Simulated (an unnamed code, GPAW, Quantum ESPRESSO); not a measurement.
# Monolayer T-SnBr2: surface electronic structure, part 6 of 8

Wanted: the bands by layer, the work function or ionisation potential, and valence spectra of monolayer T-SnBr2.

unnamed code, Quantum ESPRESSO 7.5 and GPAW 26.7.0; DFT, PBEsol, plane-wave PAW, default files, scalar-relativistic (the session's first sound run).

So far, gap on the k-mesh (eV): step 3 (relaxing the atoms, PBEsol) 1.97; step 4 (layer-resolved bands, DOS and potential, PBEsol) 1.97; step 5 (with spin–orbit coupling, PBEsol spin-orbit) 1.92; step 6 (Quantum ESPRESSO: self-consistent run) 1.98.

## Step 10: GPAW, plane waves

This step: DFT, PBEsol, PAW datasets of GPAW, plane waves, scalar-relativistic (GPAW 26.7.0).

GPAW, with its own PAW datasets and plane waves, is a further check on the main run's cell.

run.py

```python
import json
import numpy as np
from ase import Atoms
from ase.parallel import paropen
from gpaw import GPAW, PW, FermiDirac, Mixer, MixerDif, setup_paths

setup_paths.insert(0, '.')
atoms = Atoms(['Br', 'Sn', 'Br'],
              cell=[[4.32981, 0.0, 0.0], [-2.164905, 3.749725, 0.0], [0.0, 0.0, 18.345602]],
              scaled_positions=[[0.333333, 0.666667, 0.588583], [0.0, 0.0, 0.5], [0.666667, 0.333333, 0.411417]],
              pbc=(True, True, True))
params = dict(mode=PW(420),
              xc='PBEsol',
              kpts={'size': (6, 6, 1), 'gamma': True},
              occupations=FermiDirac(0.02),
              nbands=-8,
              maxiter=200,
              txt='gs.txt',
              mixer=Mixer(0.05, 8, 80))
atoms.calc = calc = GPAW(**params)
atoms.get_potential_energy()
ef = calc.get_fermi_level()
nk, ns = len(calc.get_ibz_k_points()), calc.get_number_of_spins()
out = dict(free=atoms.get_potential_energy(force_consistent=True), ef=ef, nel=calc.get_number_of_electrons(), cell=atoms.cell[:], frac=atoms.get_scaled_positions(wrap=False),
           eig=[[calc.get_eigenvalues(k, s) for k in range(nk)] for s in range(ns)], forces=atoms.get_forces(apply_constraint=False))
out['v'] = calc.get_electrostatic_potential().mean(axis=(0, 1))
out['site_potential'] = calc.get_atomic_electrostatic_potentials()
dos = calc.dos(shift_fermi_level=False)
e = ef + np.arange(-30, 12, 0.05)
out['e'], out['dos'] = e - ef, dos.raw_dos(e, width=0.12)
kpts = [[0.333333, 0.333333, 0.0], [0.316667, 0.316667, 0.0], [0.3, 0.3, 0.0], [0.283333, 0.283333, 0.0], ..., [0.35, 0.3, 0.0]]  # list cut here
bands = calc.fixed_density(kpts=kpts, symmetry='off', txt='bands.txt', convergence={'bands': -2})
out['band_e'] = [[bands.get_eigenvalues(k, s) for k in range(len(kpts))] for s in range(ns)]
bands.write('bands.gpw', mode='all')
with paropen('out.json', 'w') as f:
    json.dump(out, f, default=lambda a: a.tolist())
```

Started as:

```bash
$ gpaw-setup -f PBEsol Br > setup.log
$ gpaw-setup -f PBEsol Sn > setup.log
$ OMP_NUM_THREADS=1 mpirun -n 4 gpaw python run.py > run.log
```

Numbers of over 12 decimals in the logs are rounded to 6 here.

The log of the run:

```text
__  _  _
 | _ |_)|_||  |
 |__||  | ||/\| - 26.7.0

units:  Angstrom and eV
cores:  4
OpenMP: True

Versions:

Paths:

Git-hashes:

OMP_NUM_THREADS: 1

Environment variables:
  GPAW_CPUPY:          False
  GPAW_DEBUG:          False
  GPAW_MPI_BACKEND:    cgpaw
  GPAW_MPI_OPTIONS:    None
  GPAW_NO_C_EXTENSION: False
  GPAW_NO_GPU_MPI:     False
  GPAW_TRACE:          False
  GPAW_USE_GPUS:       False

Input parameters:
  mode=PW(ecut=420.0),
  kpts=MonkhorstPack(size=(6, 6, 1), gamma=True),
  maxiter=200,
  mixer=Pulay(name='pulay', nmaxold=8, beta=0.05, weight=80, sigma=0.015, g_ss=None),
  nbands=-8,
  occupations=Occupations(name='fermi-dirac', width=0.02, fixmagmom=False),
  xc=XC(name='PBEsol')

Diagonalizing LCAO Hamiltonian
Converting LCAO to pw mode

         Br

       Sn

             Br

Atoms  # Å, Bohr magnetons
|   | symbol |         x |        y |         z |    initial magnetic moments |
|---|--------|-----------|----------|-----------|-----------------------------|
| 0 |     Br | -0.000002 | 2.499818 | 10.797909 | ( 0.0000,  0.0000,  0.0000) |
| 1 |     Sn |  0.000000 | 0.000000 |  9.172801 | ( 0.0000,  0.0000,  0.0000) |
| 2 |     Br |  2.164907 | 1.249907 |  7.547693 | ( 0.0000,  0.0000,  0.0000) |

Unit cell  # Å
| periodic |         x |        y |         z |   lengths |     angles |
|----------|-----------|----------|-----------|-----------|------------|
|      yes |  4.329810 | 0.000000 |  0.000000 |  4.329810 |  90.000000 |
|      yes | -2.164905 | 3.749725 |  0.000000 |  4.329810 |  90.000000 |
|      yes |  0.000000 | 0.000000 | 18.345602 | 18.345602 | 120.000003 |

Number of symmetries: 2
Symmetry operations  # r_c * U_cc + t_c -> r_c
|   | kind |            matrix            |
|---|------|------------------------------|
| 0 |  E   |  1, 0, 0,  0, 1, 0,  0, 0, 1 |
| 1 |  i   | -1, 0, 0,  0,-1, 0,  0, 0,-1 |

BZ-sampling:
  Number of BZ points: 36
  Number of IBZ points: 20

  Monkhorst-Pack size: [6, 6, 1]
  Monkhorst-Pack shift: [0.083333, 0.083333, 0.0]

K-points  # in reciprocal-cell coordinates
|     |                                coordinates |     weight |
|-----|--------------------------------------------|------------|
|   0 | (  0.00000000,   0.00000000,   0.00000000) | 0.02777778 |
|   1 | (  0.00000000,   0.16666667,   0.00000000) | 0.05555556 |
|   2 | (  0.00000000,   0.33333333,   0.00000000) | 0.05555556 |
|   3 | (  0.00000000,   0.50000000,   0.00000000) | 0.02777778 |
|   4 | (  0.16666667,  -0.33333333,   0.00000000) | 0.05555556 |
|   5 | (  0.16666667,  -0.16666667,   0.00000000) | 0.05555556 |
|   6 | (  0.16666667,   0.00000000,   0.00000000) | 0.05555556 |
|   7 | (  0.16666667,   0.16666667,   0.00000000) | 0.05555556 |
|   8 | (  0.16666667,   0.33333333,   0.00000000) | 0.05555556 |
|   9 | (  0.16666667,   0.50000000,   0.00000000) | 0.05555556 |
| ... |                                            |            |
|  19 | (  0.50000000,   0.50000000,   0.00000000) | 0.02777778 |

Plane wave coefficients: 5863
Cutoff: 420.0 eV

Spin-components: 1 (collinear spins)
Bands:           22
Projectors:      16
Spin-degeneracy: 2
Datatype:        complex128

  Storage: CPU
  Wave functions: 41_275_520 bytes (10_318_880 per core)
  Projectors: 43_151_680 bytes (10_787_920 per core)

Parallelization:
  kpt:    4
  domain: 1
  band:   1

Density:
  Valence electrons: 28.0
  Components: 1
  Grid points: [21 21 90]
  Charge: 0.0  # |e|

Potential:
  Grid points: [21 21 90]

species:
  Br:
    name:    Bromine
    Z:       35.0
    valence: 7
    core:    28
    charge:  0.0  # [|e|]
    compensation charges:
      type: gauss
      rc: 0.35  # [Å]
      lmax: 2
    cutoffs:
      filter: 1.98  # [Å]
      core: 2.38  # [Å]
    projectors
    | kind |    occ | energy [eV] | rcut [Å] |
    |------|--------|-------------|----------|
    |   4s |  2.000 |     -20.120 |    1.111 |
    |   4p |  5.000 |      -7.856 |    1.111 |
    |    s |        |       7.091 |    1.111 |
    |    p |        |      19.355 |    1.111 |
    |    d |        |       0.000 |    1.111 |

    Using partial waves for Br as LCAO basis

  Sn:
    name:    Tin
    Z:       50.0
    valence: 14
    core:    36
    charge:  0.0  # [|e|]
    compensation charges:
      type: gauss
      rc: 0.38  # [Å]
      lmax: 2
    cutoffs:
      filter: 2.23  # [Å]
      core: 2.35  # [Å]
    projectors
    | kind |    occ | energy [eV] | rcut [Å] |
    |------|--------|-------------|----------|
    |   5s |  2.000 |     -10.584 |    1.201 |
    |   5p |  2.000 |      -3.711 |    1.270 |
    |   4d | 10.000 |     -25.798 |    1.185 |
    |    s |        |      16.628 |    1.201 |
    |    p |        |      23.501 |    1.270 |
    |    d |        |       1.413 |    1.185 |

    Using partial waves for Sn as LCAO basis

Reference energy: -309646.616473  # eV

eigensolver:
  PPCG
  Converge bands: occupied
  niter=2

density mixing:
  Pulay-Mixer
  Linear mixing parameters: 0.05
  Old densities: 8
  Fourier metric: weight=80, sigma=0.015

occupation numbers:
  Fermi-Dirac:
    width: 0.0200  # eV

poisson solver:
  ecut: 3360.0  # eV

xc functional:
  name: PBEsol with 2 nearest neighbor stencil

convergence criteria:
- Maximum [total energy] change in last 3 cyles: 0.0005 eV / valence electron
- Maximum integral of absolute [dens]ity change: 0.0001 electrons / valence electron
- Maximum integral of absolute [eigenst]ate change: 4e-08 eV^2 / valence electron
maximum number of iterations: 200

SCF iterations
|iter     |      energy | eigst |  dens |
|---------|-------------|-------|-------|
|iter:   1|  -10.440214 | -0.23 |       |
|iter:   2|  -10.382465 | -2.12 | -1.34 |
|iter:   3|  -10.198933 | -2.13 | -1.39 |
|iter:   4|  -10.195931 | -2.94 | -1.71 |
|iter:   5|  -10.191252c| -3.25 | -1.79 |
|iter:   6|  -10.201707c| -2.96 | -2.18 |
|iter:   7|  -10.190966c| -3.59 | -2.11 |
|iter:   8|  -10.191177c| -5.55 | -2.91 |
|iter:   9|  -10.190809c| -5.50 | -2.80 |
|iter:  10|  -10.190786c| -5.77 | -3.44 |
|iter:  11|  -10.190787c| -7.13 | -3.99 |
|iter:  12|  -10.190787c| -7.63c| -4.36c|

Converged in 12 steps
Energy contributions relative to reference atoms: (reference = -309646.616473)

Energy contributions:
  Kinetic:          15.787481
  Coulomb:         -16.849970
  Zero:             -0.019874
  External:          0.000000
  Xc:               -9.108424
  Entropy:          -0.000000
  Spinorbit:         0.000000
  ----------------------------
  Free energy:     -10.190787
  Extrapolated:    -10.190787

dipole moment: (-7.378725, -12.780325, -0.000017)  # |e|*Ang

Fermi level: -2.168
Eigenvalues  # (at kpt = [0.000, 0.000, 0.000])
| band index |      eig [eV] | occ [0-2] |
|------------|---------------|-----------|
|          0 |       -24.131 |     2.000 |
|        ... |               |           |
|          6 |       -17.490 |     2.000 |
|          7 |        -9.452 |     2.000 |
|          8 |        -5.349 |     2.000 |
|          9 |        -5.349 |     2.000 |
|         10 |        -5.228 |     2.000 |
|         11 |        -5.212 |     2.000 |
|         12 |        -5.212 |     2.000 |
|         13 |        -4.176 |     2.000 |
|         14 |        -1.585 |     0.000 |
|         15 |        -0.003 |     0.000 |
|         16 |        -0.003 |     0.000 |
|         17 |         2.266 |     0.000 |
|         18 |         2.533 |     0.000 |
|         19 |         3.215 |     0.000 |
|         20 |         4.469 |     0.000 |
|         21 |         4.729 |     0.000 |

Gap: 1.967 eV
Transition (v -> c):
  (s=0, k=14, n=13, [0.33, 0.33, 0.00]) -> (s=0, k=0, n=14, [0.00, 0.00, 0.00])
Direct/indirect transitions are different
Direct gap: 2.591 eV
Transition at: (s=0, k=0, n=13, [0.00, 0.00, 0.00])

Forces  # eV/Ang
|        x |        y |        z |
|----------|----------|----------|
|  0.00000 | -0.00001 |  0.02370 |  # Br   0
|  0.00000 |  0.00000 |  0.00000 |  # Sn   1
| -0.00000 |  0.00001 | -0.02370 |  # Br   2

```

Hardware: 4 MPI ranks of Arm Neoverse V2, shared host.

Numbers from this step:

| Item | Value |
| --- | --- |
| free energy | -10.19 eV |
| Fermi energy | -2.168 eV |
| gap on the k-mesh | 1.967 eV |
| ionisation potential, upper face | 6.34 eV |
| upper vacuum level less the lowest empty level (Kohn–Sham affinity) | 4.373 eV |
| ionisation potential, lower face | 6.34 eV |

A(k,E), total over k along the path and E. Zero: valence-band maximum.

Ten even steps from '0' (0.0 eV⁻¹) to '9' (7.1 eV⁻¹), each cell a mean:
```
222222100000000000023444433222
444421122210001123421000011344
000023422234443321000000012100
000000022000000011222222210000
000000000210001210000000000000
000000000001221000000000000000
000000000000000000000000000000
000000000000000000000000000000
000000000000000000000000000000
222222222100000122211000012222
000000000012222100001122210000
000000000000000000000000000000
443333445678987544444444444444
001123322453235554311111100000
012221244100000122234444432210
433334310000000001210000012334
222100000000000000002222222222
000000000000000000000000000000
000000000000000000000000000000
000000000000000000000000000000
000000000000000000000000000000
111122222211111122222111111111
```
Columns: k along the path (Å⁻¹) from 0 to 2.29; rows upwards: E (eV) from -6.32 to 4.62.

Peaks of A(k,E) at the labelled points: for each region the eleven nearest the zero at most, each over 6 % of that point's highest, and the highest may be left out; weight and spread sum the levels within three half widths or 0.3 eV, so near peaks share levels. Peaks of the spectral function, the first 40 of 60 rows:

| point | weight on | E (eV) | A (1/eV) | weight near the peak | rms spread of levels (eV) |
| --- | --- | --- | --- | --- | --- |
| K | total | -3.36 | 8.096 | 2 | 0 |
| K | total | -2.94 | 4.301 | 1 | 0 |
| K | total | -1.7 | 7.998 | 2 | 0 |
| K | total | 0 | 4.001 | 1 | 0 |
| K | total | 4.02 | 7.993 | 2 | 0 |
| K | total | 4.5 | 4.178 | 1 | 0 |
| K | top | -3.36 | 2.236 | 0.549 | 0 |
| K | top | -2.94 | 1.519 | 0.359 | 0 |
| K | top | -1.7 | 2.714 | 0.679 | 0 |
| K | top | 0 | 1.273 | 0.318 | 0 |
| K | top | 4.02 | 1.459 | 0.363 | 0 |
| K | top | 4.5 | 1.063 | 0.258 | 0 |
| K | middle | -3.36 | 1.688 | 0.423 | 0 |
| K | middle | -2.94 | 0.237 | 0.043 | 0 |
| K | middle | -1.7 | 0.683 | 0.17 | 0 |
| K | middle | 0 | 0.865 | 0.217 | 0 |
| K | middle | 4.02 | 3.404 | 0.861 | 0 |
| K | middle | 4.5 | 0.525 | 0.11 | 0 |
| Γ | total | -5.9 | 3.981 | 1 | 0 |
| Γ | total | -1.78 | 11.56 | 5 | 0.065 |
| Γ | total | -1.68 | 14.06 | 5 | 0.065 |
| Γ | total | -0.62 | 4.057 | 1 | 0 |
| Γ | total | 1.96 | 4.01 | 1 | 0 |
| Γ | total | 3.54 | 7.948 | 2 | 0 |
| Γ | top | -5.9 | 0.583 | 0.146 | 0 |
| Γ | top | -1.78 | 4.11 | 1.781 | 0.066 |
| Γ | top | -1.68 | 4.984 | 1.781 | 0.066 |
| Γ | top | -0.62 | 0.959 | 0.233 | 0 |
| Γ | top | 1.96 | 0.976 | 0.244 | 0 |
| Γ | top | 3.54 | 0.962 | 0.241 | 0 |
| Γ | middle | -5.9 | 1.865 | 0.469 | 0 |
| Γ | middle | -1.78 | 0.875 | 0.357 | 0.065 |
| Γ | middle | -1.68 | 0.975 | 0.357 | 0.065 |
| Γ | middle | -0.62 | 0.836 | 0.21 | 0 |
| Γ | middle | 1.96 | 0.511 | 0.126 | 0 |
| Γ | middle | 3.54 | 3.935 | 0.993 | 0 |
| M | total | -3.7 | 4.029 | 1 | 0 |
| M | total | -2.68 | 4.529 | 2 | 0.108 |
| M | total | -2.46 | 4.55 | 2 | 0.108 |
| M | total | -1.64 | 8.019 | 2 | 0.003 |

From the valence-band maximum. Planar mean, electrostatic potential against z:

| z (Å) | planar mean, electrostatic potential (eV) |
| --- | --- |
| 0 | 6.34 |
| 1 | 6.34 |
| 2 | 6.34 |
| 3 | 6.34 |
| 4 | 6.34 |
| 5 | 6.33 |
| 6 | 6.08 |
| 7 | 0.533 |
| 8 | -3.08 |
| 9 | -8.70 |
| 10 | -1.12 |
| 11 | -5.59 |
| 12 | 5.55 |
| 13 | 6.31 |
| 14 | 6.34 |
| 15 | 6.34 |
| 16 | 6.34 |
| 17 | 6.34 |
| 18 | 6.34 |

The DOS has structure finer than the step of the table below, so its rows give means over 1 eV, whole bins alone (the curve runs from -22.0 to 6.93 eV). Peaks (eV: height): -20.6: 46.4, -13.9: 11.4, -2.6: 6.86, -1.7: 12.3, -0.2: 6.00, 3.4: 5.91.

Table of DOS by E, zero at the valence-band maximum; means over each step:

E (eV), DOS (states/eV/cell) and a bar:
```
      -21        7.7 ##############################
      -20        2.3 #########
      -19        0.0 
      -18        0.0 
      -17        0.0 
      -16        0.0 
      -15        0.0 
      -14        4.0 ################
      -13        0.0 
      -12        0.0 
      -11        0.0 
      -10        0.0 
       -9        0.0 
       -8        0.0 
       -7        0.1 
       -6        1.9 ########
       -5        0.0 
       -4        0.6 ##
       -3        3.4 #############
       -2        5.5 ######################
       -1        0.6 ##
        0        1.9 #######
        1        0.0 
        2        0.1 #
        3        1.9 ########
        4        3.5 ##############
        5        0.5 ##
        6        1.5 ######
```

Levels are drawn here with a half width of 0.08 eV, so heights of A(k,E) don't compare between steps with other widths.

(Part 6 of 8 ends here.)

[Logs are printed without paths, hosts, clocks, repeated set-up lines and the standing remarks that a program may print on its own settings, such as how far it seeks lower states.]

[Hosts, paths, dates, database ids (printed as entryN), source tags and the programs' standing remarks are cut or masked in the printed files.]

[Maps of the electrostatic potential energy from the unnamed code leave out the sawtooth potential of an applied field or a dipole correction, so their vacuum need not be flat; work functions include it.]
